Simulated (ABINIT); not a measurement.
# CaSe (Fm-3m): a self-consistent loop beyond G0W0, cycle by cycle, part 3 of 4

How far does self-consistency move the gap of CaSe (Fm-3m)?

ABINIT 10.8.3; LDA and many-body steps on it, plane waves. Known limits of the many-body steps: not at the basis limit; no spin-orbit coupling; coarse k mesh.

So far. Step 11 (QSGW, cycle 3): Against the cycle before, the gap moves by +0.009 eV.

The database entry behind the starting cell differs from later determinations by our own check (0.1 to 0.3 % short, probably kX units), so it need not match the best structure at ambient conditions.

## (14) QSGW, cycle 4

This step: QSGW on LDA, plane waves, norm-conserving pseudopotentials.

run.abi

```
acell 3*1.0 Angstrom
rprim 
  -0.000000000000 2.956000000000 2.956000000000
  2.956000000000 -0.000000000000 2.956000000000
  2.956000000000 2.956000000000 -0.000000000000
ntypat 2
znucl 20 34
natom 2
typat 1 2
xred 
  0.000000000000 0.000000000000 0.000000000000
  0.500000000000 0.500000000000 0.500000000000
pp_dirpath "pseudos"
pseudos "Ca.upf, Se.upf"
ecut 48
ngkpt 4 4 4
nshiftk 1
shiftk 0 0 0
kptopt 1
chksymbreak 0
istwfk *1
occopt 1
irdwfk 1
optdriver 4
nband 56
gwcalctyp 28
ecutsigx 48
symsigma 0
nkptgw 8
kptgw 
  0.0000000000 0.0000000000 0.0000000000
  0.2500000000 0.0000000000 0.0000000000
  0.5000000000 0.0000000000 0.0000000000
  0.2500000000 0.2500000000 0.0000000000
  0.5000000000 0.2500000000 0.0000000000
  -0.2500000000 0.2500000000 0.0000000000
  0.5000000000 0.5000000000 0.0000000000
  -0.2500000000 0.5000000000 0.2500000000
bdgw 
  15 23
  15 23
  15 23
  15 23
  15 23
  15 23
  15 23
  15 23
ecuteps 4
irdscr 1
ppmodel 1
irdqps 1
rhoqpmix 0.3
indata_prefix "in"
outdata_prefix "out"
tmpdata_prefix "tmp"
```

On the command line:

```console
$ OMP_NUM_THREADS=1 mpirun -n 4 abinit run.abi > log
```

The program printed:

```text
.Version 10.8.3 of ABINIT. v10.8.2 released Aug 2026.

 Symmetries : space group Fm -3 m (#225); Bravais cF (face-center cubic)
[... echo of the input left out ...]
== DATASET  1 ==================================================================
-   mpi_nproc: 4, omp_nthreads: 1 (-1 if OMP is not activated)

--- !DatasetInfo
iteration_state: {dtset: 1, }
dimensions: {natom: 2, nkpt: 8, mband: 56, nsppol: 1, nspinor: 1, nspden: 1, mpw: 5577, }
cutoff_energies: {ecut:  48.0, pawecutdg:  -1.0, }
[...]
.  kptgw no:  3; Maximum DeltaE = (   0.037   0.000) for band index:  7
[...]
.  kptgw no:  7; Maximum DeltaE = (   0.034   0.000) for band index:  8
.  kptgw no:  8; Maximum DeltaE = (   0.038  -0.000) for band index:  8

== END DATASET(S) ==============================================================
================================================================================

 -outvars: echo values of variables after computation  --------
           etotal      0.0000000000E+00
            nband          56
             nkpt           8
          spgroup         225
 [... the other variables as echoed above ...]

 Calculation completed.
```

Run time: 67 s. Hardware: 4 MPI ranks of Arm Neoverse V2, shared host; peak memory 1.5 GiB.

Numbers from this step:

| Item | Value |
| --- | --- |
| quasiparticle gap on the mesh | 3.779 eV |
| gap of the density functional on the mesh | 1.874 eV |
| k of the valence top | 0, 0, 0 |
| k of the conduction bottom | 0.5, 0.5, 0 |
| least direct quasiparticle gap on the computed points | 4.701 eV |

Against the cycle before, the gap moves by −0.066 eV.

## (15) Screening, 4×4×4 mesh, 56 bands, screening to 108.8 eV

This step: RPA screening on LDA, plane waves, norm-conserving pseudopotentials.

run.abi

```
acell 3*1.0 Angstrom
rprim 
  -0.000000000000 2.956000000000 2.956000000000
  2.956000000000 -0.000000000000 2.956000000000
  2.956000000000 2.956000000000 -0.000000000000
ntypat 2
znucl 20 34
natom 2
typat 1 2
xred 
  0.000000000000 0.000000000000 0.000000000000
  0.500000000000 0.500000000000 0.500000000000
pp_dirpath "pseudos"
pseudos "Ca.upf, Se.upf"
ecut 48
ngkpt 4 4 4
nshiftk 1
shiftk 0 0 0
kptopt 1
chksymbreak 0
istwfk *1
occopt 1
irdwfk 1
optdriver 3
nband 56
ecuteps 4
inclvkb 2
awtr 1
symchi 1
gwcalctyp 28
mbpt_sciss 2.163 eV
nqptdm 1
qptdm 
  0 0 0
indata_prefix "in"
outdata_prefix "out"
tmpdata_prefix "tmp"
```

The program printed:

```text
.Version 10.8.3 of ABINIT. v10.8.2 released Aug 2026.

 Symmetries : space group Fm -3 m (#225); Bravais cF (face-center cubic)
[... echo of the input left out ...]
== DATASET  1 ==================================================================
-   mpi_nproc: 4, omp_nthreads: 1 (-1 if OMP is not activated)

--- !DatasetInfo
iteration_state: {dtset: 1, }
dimensions: {natom: 2, nkpt: 8, mband: 56, nsppol: 1, nspinor: 1, nspden: 1, mpw: 5577, }
cutoff_energies: {ecut:  48.0, pawecutdg:  -1.0, }
[...]
[... chi0 elements left out ...]
 For q-point:  0.000010 0.000020 0.000030
  dielectric constant =   4.7582
  dielectric constant without local fields =   5.3868

  Average fulfillment of the sum rule on Im[epsilon] for q-point    1 :     33.48  [%]
[... wings left out ...]
== END DATASET(S) ==============================================================
================================================================================

 -outvars: echo values of variables after computation  --------
           etotal      0.0000000000E+00
            nband          56
             nkpt           8
          spgroup         225
 [... the other variables as echoed above ...]

 Calculation completed.
```

The job ended after 4.8 s (4 MPI ranks; peak memory 0.68 GiB; 19 s of CPU time).

This step gave:

| Property | Result |
| --- | --- |
| ε∞ with local fields, on this mesh, along the program's q direction | 4.758 |
| the same without local fields | 5.387 |
| plasma frequency | 30.12 eV |
| plane waves in the screening matrix | 137 |

This screening uses the functional's bands under a rigid shift, the mean opening of the cycle before.

## (16) Screening, 4×4×4 mesh, 56 bands, screening to 108.8 eV

This step: RPA screening on LDA from quasiparticle energies and orbitals, plane waves, norm-conserving pseudopotentials.

run.abi: that of step 15 with these lines changed.

```diff
@@ -29,7 +29,13 @@
 symchi 1
+irdqps 1
 gwcalctyp 28
-mbpt_sciss 2.163 eV
-nqptdm 1
+nqptdm 7
 qptdm 
-  0 0 0
+  0.2500000000 0.0000000000 0.0000000000
+  0.5000000000 0.0000000000 0.0000000000
+  0.2500000000 0.2500000000 0.0000000000
+  0.5000000000 0.2500000000 0.0000000000
+  -0.2500000000 0.2500000000 0.0000000000
+  0.5000000000 0.5000000000 0.0000000000
+  -0.2500000000 0.5000000000 0.2500000000
 indata_prefix "in"
```

mrgscr.stdin

```
2
merged
q0_SCR
out_SCR
1
```

On the command line:

```console
$ OMP_NUM_THREADS=1 mpirun -n 4 abinit run.abi > log; mrgscr < mrgscr.stdin
```

The program printed:

```text
.Version 10.8.3 of ABINIT. v10.8.2 released Aug 2026.

 Symmetries : space group Fm -3 m (#225); Bravais cF (face-center cubic)
[... echo of the input left out ...]
== DATASET  1 ==================================================================
-   mpi_nproc: 4, omp_nthreads: 1 (-1 if OMP is not activated)

--- !DatasetInfo
iteration_state: {dtset: 1, }
dimensions: {natom: 2, nkpt: 8, mband: 56, nsppol: 1, nspinor: 1, nspden: 1, mpw: 5577, }
cutoff_energies: {ecut:  48.0, pawecutdg:  -1.0, }
[...]
q-point number  1        q = ( 0.250000, 0.000000, 0.000000) [r.l.u.]
--------------------------------------------------------------------------------
[... chi0 elements left out ...]
  Average fulfillment of the sum rule on Im[epsilon] for q-point    2 :     43.45  [%]

--------------------------------------------------------------------------------
  q-point number  2        q = ( 0.500000, 0.000000, 0.000000) [r.l.u.]
--------------------------------------------------------------------------------
[... chi0 elements left out ...]
  Average fulfillment of the sum rule on Im[epsilon] for q-point    3 :     38.47  [%]

 [... 5 further q-points ...]
```

Wall time 11 s (4 MPI ranks); peak memory 0.85 GiB.

This step gave:

* plasma frequency: 30.12 eV
* plane waves in the screening matrix: 137

This screening reads the quasiparticle levels of the cycle before.

## (17) QSGW, cycle 5

This step: QSGW on LDA, plane waves, norm-conserving pseudopotentials.

run.abi: that of step 16 with these lines changed.

```diff
@@ -23,12 +23,10 @@
 irdwfk 1
-optdriver 3
+optdriver 4
 nband 56
-ecuteps 4
-inclvkb 2
-awtr 1
-symchi 1
-irdqps 1
 gwcalctyp 28
-nqptdm 7
-qptdm 
+ecutsigx 48
+symsigma 0
+nkptgw 8
+kptgw 
+  0.0000000000 0.0000000000 0.0000000000
   0.2500000000 0.0000000000 0.0000000000
@@ -40,2 +38,16 @@
   -0.2500000000 0.5000000000 0.2500000000
+bdgw 
+  15 23
+  15 23
+  15 23
+  15 23
+  15 23
+  15 23
+  15 23
+  15 23
+ecuteps 4
+irdscr 1
+ppmodel 1
+irdqps 1
+rhoqpmix 0.3
 indata_prefix "in"
```

On the command line:

```console
$ OMP_NUM_THREADS=1 mpirun -n 4 abinit run.abi > log
```

The program printed:

```text
.Version 10.8.3 of ABINIT. v10.8.2 released Aug 2026.

 Symmetries : space group Fm -3 m (#225); Bravais cF (face-center cubic)
[... echo of the input left out ...]
== DATASET  1 ==================================================================
-   mpi_nproc: 4, omp_nthreads: 1 (-1 if OMP is not activated)

--- !DatasetInfo
iteration_state: {dtset: 1, }
dimensions: {natom: 2, nkpt: 8, mband: 56, nsppol: 1, nspinor: 1, nspden: 1, mpw: 5577, }
cutoff_energies: {ecut:  48.0, pawecutdg:  -1.0, }
[...]
.  kptgw no:  3; Maximum DeltaE = (   0.029   0.000) for band index:  7
[...]
.  kptgw no:  7; Maximum DeltaE = (  -0.025   0.000) for band index:  9
.  kptgw no:  8; Maximum DeltaE = (   0.031  -0.000) for band index:  8

== END DATASET(S) ==============================================================
================================================================================

 -outvars: echo values of variables after computation  --------
           etotal      0.0000000000E+00
            nband          56
             nkpt           8
          spgroup         225
 [... the other variables as echoed above ...]

 Calculation completed.
```

Run time: 68 s. Hardware: 4 MPI ranks; peak memory 1.5 GiB; 4.5 min of CPU time.

This step gave:

```
quasiparticle gap on the mesh                         : 3.719 eV
gap of the density functional on the mesh             : 1.874 eV
k of the valence top                                  : 0, 0, 0
k of the conduction bottom                            : 0.5, 0.5, 0
least direct quasiparticle gap on the computed points : 4.658 eV
```

Against the cycle before, the gap moves by −0.060 eV.

## (18) Screening, 4×4×4 mesh, 56 bands, screening to 108.8 eV

This step: RPA screening on LDA, plane waves, norm-conserving pseudopotentials.

run.abi

```
acell 3*1.0 Angstrom
rprim 
  -0.000000000000 2.956000000000 2.956000000000
  2.956000000000 -0.000000000000 2.956000000000
  2.956000000000 2.956000000000 -0.000000000000
ntypat 2
znucl 20 34
natom 2
typat 1 2
xred 
  0.000000000000 0.000000000000 0.000000000000
  0.500000000000 0.500000000000 0.500000000000
pp_dirpath "pseudos"
pseudos "Ca.upf, Se.upf"
ecut 48
ngkpt 4 4 4
nshiftk 1
shiftk 0 0 0
kptopt 1
chksymbreak 0
istwfk *1
occopt 1
irdwfk 1
optdriver 3
nband 56
ecuteps 4
inclvkb 2
awtr 1
symchi 1
gwcalctyp 28
mbpt_sciss 2.113 eV
nqptdm 1
qptdm 
  0 0 0
indata_prefix "in"
outdata_prefix "out"
tmpdata_prefix "tmp"
```

The program printed:

```text
.Version 10.8.3 of ABINIT. v10.8.2 released Aug 2026.

 Symmetries : space group Fm -3 m (#225); Bravais cF (face-center cubic)
[... echo of the input left out ...]
== DATASET  1 ==================================================================
-   mpi_nproc: 4, omp_nthreads: 1 (-1 if OMP is not activated)

--- !DatasetInfo
iteration_state: {dtset: 1, }
dimensions: {natom: 2, nkpt: 8, mband: 56, nsppol: 1, nspinor: 1, nspden: 1, mpw: 5577, }
cutoff_energies: {ecut:  48.0, pawecutdg:  -1.0, }
[...]
[... chi0 elements left out ...]
 For q-point:  0.000010 0.000020 0.000030
  dielectric constant =   4.7821
  dielectric constant without local fields =   5.4165

  Average fulfillment of the sum rule on Im[epsilon] for q-point    1 :     33.42  [%]
[... wings left out ...]
== END DATASET(S) ==============================================================
================================================================================

 -outvars: echo values of variables after computation  --------
           etotal      0.0000000000E+00
            nband          56
             nkpt           8
          spgroup         225
 [... the other variables as echoed above ...]

 Calculation completed.
```

It took 4.8 s on 4 MPI ranks; peak memory 0.68 GiB.

This step gave:

```yaml
eps_infinity_with_local_fields_on_this_mesh_along_the_program_s_q_direction: 4.782
the_same_without_local_fields: 5.417
plasma_frequency: 30.12 eV
plane_waves_in_the_screening_matrix: 137
```

This screening uses the functional's bands under a rigid shift, the mean opening of the cycle before.

## (19) Screening, 4×4×4 mesh, 56 bands, screening to 108.8 eV

This step: RPA screening on LDA from quasiparticle energies and orbitals, plane waves, norm-conserving pseudopotentials.

run.abi: that of step 18 with these lines changed.

```diff
@@ -29,7 +29,13 @@
 symchi 1
+irdqps 1
 gwcalctyp 28
-mbpt_sciss 2.113 eV
-nqptdm 1
+nqptdm 7
 qptdm 
-  0 0 0
+  0.2500000000 0.0000000000 0.0000000000
+  0.5000000000 0.0000000000 0.0000000000
+  0.2500000000 0.2500000000 0.0000000000
+  0.5000000000 0.2500000000 0.0000000000
+  -0.2500000000 0.2500000000 0.0000000000
+  0.5000000000 0.5000000000 0.0000000000
+  -0.2500000000 0.5000000000 0.2500000000
 indata_prefix "in"
```

mrgscr.stdin is that of step 16.

On the command line:

```console
$ OMP_NUM_THREADS=1 mpirun -n 4 abinit run.abi > log; mrgscr < mrgscr.stdin
```

The program printed:

```text
.Version 10.8.3 of ABINIT. v10.8.2 released Aug 2026.

 Symmetries : space group Fm -3 m (#225); Bravais cF (face-center cubic)
[... echo of the input left out ...]
== DATASET  1 ==================================================================
-   mpi_nproc: 4, omp_nthreads: 1 (-1 if OMP is not activated)

--- !DatasetInfo
iteration_state: {dtset: 1, }
dimensions: {natom: 2, nkpt: 8, mband: 56, nsppol: 1, nspinor: 1, nspden: 1, mpw: 5577, }
cutoff_energies: {ecut:  48.0, pawecutdg:  -1.0, }
[...]
q-point number  1        q = ( 0.250000, 0.000000, 0.000000) [r.l.u.]
--------------------------------------------------------------------------------
[... chi0 elements left out ...]
  Average fulfillment of the sum rule on Im[epsilon] for q-point    2 :     43.40  [%]

--------------------------------------------------------------------------------
  q-point number  2        q = ( 0.500000, 0.000000, 0.000000) [r.l.u.]
--------------------------------------------------------------------------------
[... chi0 elements left out ...]
  Average fulfillment of the sum rule on Im[epsilon] for q-point    3 :     38.43  [%]

 [... 5 further q-points ...]
```

It took 11 s on 4 MPI ranks; peak memory 0.85 GiB; 45 s of CPU time.

This step gave:

* plasma frequency: 30.12 eV
* plane waves in the screening matrix: 137

This screening reads the quasiparticle levels of the cycle before.

## (20) QSGW, cycle 6

This step: QSGW on LDA, plane waves, norm-conserving pseudopotentials.

run.abi: that of step 19 with these lines changed.

```diff
@@ -23,12 +23,10 @@
 irdwfk 1
-optdriver 3
+optdriver 4
 nband 56
-ecuteps 4
-inclvkb 2
-awtr 1
-symchi 1
-irdqps 1
 gwcalctyp 28
-nqptdm 7
-qptdm 
+ecutsigx 48
+symsigma 0
+nkptgw 8
+kptgw 
+  0.0000000000 0.0000000000 0.0000000000
   0.2500000000 0.0000000000 0.0000000000
@@ -40,2 +38,16 @@
   -0.2500000000 0.5000000000 0.2500000000
+bdgw 
+  15 23
+  15 23
+  15 23
+  15 23
+  15 23
+  15 23
+  15 23
+  15 23
+ecuteps 4
+irdscr 1
+ppmodel 1
+irdqps 1
+rhoqpmix 0.3
 indata_prefix "in"
```

On the command line:

```console
$ OMP_NUM_THREADS=1 mpirun -n 4 abinit run.abi > log
```

The program printed:

```text
.Version 10.8.3 of ABINIT. v10.8.2 released Aug 2026.

 Symmetries : space group Fm -3 m (#225); Bravais cF (face-center cubic)
[... echo of the input left out ...]
== DATASET  1 ==================================================================
-   mpi_nproc: 4, omp_nthreads: 1 (-1 if OMP is not activated)

--- !DatasetInfo
iteration_state: {dtset: 1, }
dimensions: {natom: 2, nkpt: 8, mband: 56, nsppol: 1, nspinor: 1, nspden: 1, mpw: 5577, }
cutoff_energies: {ecut:  48.0, pawecutdg:  -1.0, }
[...]
.  kptgw no:  3; Maximum DeltaE = (   0.018  -0.000) for band index:  8
[...]
.  kptgw no:  7; Maximum DeltaE = (  -0.017   0.000) for band index:  9
.  kptgw no:  8; Maximum DeltaE = (   0.019   0.000) for band index:  8

== END DATASET(S) ==============================================================
================================================================================

 -outvars: echo values of variables after computation  --------
           etotal      0.0000000000E+00
            nband          56
             nkpt           8
          spgroup         225
 [... the other variables as echoed above ...]

 Calculation completed.
```

It took 67 s on 4 MPI ranks; peak memory 1.5 GiB.

Numbers from this step:

```yaml
quasiparticle_gap_on_the_mesh: 3.682 eV
gap_of_the_density_functional_on_the_mesh: 1.874 eV
k_of_the_valence_top: 0, 0, 0
k_of_the_conduction_bottom: 0.5, 0.5, 0
least_direct_quasiparticle_gap_on_the_computed_points: 4.631 eV
```

Against the cycle before, the gap moves by −0.037 eV.

## (21) Screening, 4×4×4 mesh, 56 bands, screening to 108.8 eV

This step: RPA screening on LDA, plane waves, norm-conserving pseudopotentials.

run.abi

```
acell 3*1.0 Angstrom
rprim 
  -0.000000000000 2.956000000000 2.956000000000
  2.956000000000 -0.000000000000 2.956000000000
  2.956000000000 2.956000000000 -0.000000000000
ntypat 2
znucl 20 34
natom 2
typat 1 2
xred 
  0.000000000000 0.000000000000 0.000000000000
  0.500000000000 0.500000000000 0.500000000000
pp_dirpath "pseudos"
pseudos "Ca.upf, Se.upf"
ecut 48
ngkpt 4 4 4
nshiftk 1
shiftk 0 0 0
kptopt 1
chksymbreak 0
istwfk *1
occopt 1
irdwfk 1
optdriver 3
nband 56
ecuteps 4
inclvkb 2
awtr 1
symchi 1
gwcalctyp 28
mbpt_sciss 2.081 eV
nqptdm 1
qptdm 
  0 0 0
indata_prefix "in"
outdata_prefix "out"
tmpdata_prefix "tmp"
```

The program printed:

```text
.Version 10.8.3 of ABINIT. v10.8.2 released Aug 2026.

 Symmetries : space group Fm -3 m (#225); Bravais cF (face-center cubic)
[... echo of the input left out ...]
== DATASET  1 ==================================================================
-   mpi_nproc: 4, omp_nthreads: 1 (-1 if OMP is not activated)

--- !DatasetInfo
iteration_state: {dtset: 1, }
dimensions: {natom: 2, nkpt: 8, mband: 56, nsppol: 1, nspinor: 1, nspden: 1, mpw: 5577, }
cutoff_energies: {ecut:  48.0, pawecutdg:  -1.0, }
[...]
[... chi0 elements left out ...]
 For q-point:  0.000010 0.000020 0.000030
  dielectric constant =   4.7976
  dielectric constant without local fields =   5.4358

  Average fulfillment of the sum rule on Im[epsilon] for q-point    1 :     33.38  [%]
[... wings left out ...]
== END DATASET(S) ==============================================================
================================================================================

 -outvars: echo values of variables after computation  --------
           etotal      0.0000000000E+00
            nband          56
             nkpt           8
          spgroup         225
 [... the other variables as echoed above ...]

 Calculation completed.
```

Elapsed: 4.9 s, on 4 MPI ranks; peak memory 0.68 GiB; 19 s of CPU time.

Numbers from this step:

- ε∞ with local fields, on this mesh, along the program's q direction: 4.798
- the same without local fields: 5.436
- plasma frequency: 30.12 eV
- plane waves in the screening matrix: 137

This screening uses the functional's bands under a rigid shift, the mean opening of the cycle before.

## (22) Screening, 4×4×4 mesh, 56 bands, screening to 108.8 eV

This step: RPA screening on LDA from quasiparticle energies and orbitals, plane waves, norm-conserving pseudopotentials.

run.abi: that of step 21 with these lines changed.

```diff
@@ -29,7 +29,13 @@
 symchi 1
+irdqps 1
 gwcalctyp 28
-mbpt_sciss 2.081 eV
-nqptdm 1
+nqptdm 7
 qptdm 
-  0 0 0
+  0.2500000000 0.0000000000 0.0000000000
+  0.5000000000 0.0000000000 0.0000000000
+  0.2500000000 0.2500000000 0.0000000000
+  0.5000000000 0.2500000000 0.0000000000
+  -0.2500000000 0.2500000000 0.0000000000
+  0.5000000000 0.5000000000 0.0000000000
+  -0.2500000000 0.5000000000 0.2500000000
 indata_prefix "in"
```

mrgscr.stdin is that of step 19.

On the command line:

```console
$ OMP_NUM_THREADS=1 mpirun -n 4 abinit run.abi > log; mrgscr < mrgscr.stdin
```

The program printed:

```text
.Version 10.8.3 of ABINIT. v10.8.2 released Aug 2026.

 Symmetries : space group Fm -3 m (#225); Bravais cF (face-center cubic)
[... echo of the input left out ...]
== DATASET  1 ==================================================================
-   mpi_nproc: 4, omp_nthreads: 1 (-1 if OMP is not activated)

--- !DatasetInfo
iteration_state: {dtset: 1, }
dimensions: {natom: 2, nkpt: 8, mband: 56, nsppol: 1, nspinor: 1, nspden: 1, mpw: 5577, }
cutoff_energies: {ecut:  48.0, pawecutdg:  -1.0, }
[...]
q-point number  1        q = ( 0.250000, 0.000000, 0.000000) [r.l.u.]
--------------------------------------------------------------------------------
[... chi0 elements left out ...]
  Average fulfillment of the sum rule on Im[epsilon] for q-point    2 :     43.36  [%]

--------------------------------------------------------------------------------
  q-point number  2        q = ( 0.500000, 0.000000, 0.000000) [r.l.u.]
--------------------------------------------------------------------------------
[... chi0 elements left out ...]
  Average fulfillment of the sum rule on Im[epsilon] for q-point    3 :     38.41  [%]

 [... 5 further q-points ...]
```

Elapsed: 11 s, on 4 MPI ranks; peak memory 0.85 GiB; 46 s of CPU time.

Numbers from this step:

```yaml
plasma_frequency: 30.12 eV
plane_waves_in_the_screening_matrix: 137
```

This screening reads the quasiparticle levels of the cycle before.

(Part 3 of 4 ends here.)

[Paths, hosts, dates, memory and timing lines, banners, echoed tables and standing remarks are left out of the program output.]

[Logs are printed without paths, hosts, clocks, repeated set-up lines and the standing remarks that a program may print on its own settings, such as how far it seeks lower states.]

[Runs of the session that timed out or met a known fault of the program may be left out.]

[Hosts, paths, dates, database ids (printed as entryN), source tags and the programs' standing remarks are cut or masked in the printed files.]

[G0W0 gaps are taken among the corrected bands and points alone; a level outside them can change the order at an edge.]

[Where the unnamed code stands beside ABINIT at settings called matched, ABINIT's density can come from a denser mesh and the files from another edition; pairs whose starting gaps differed by over 0.03 eV were left out, so agreement reads better than it is.]
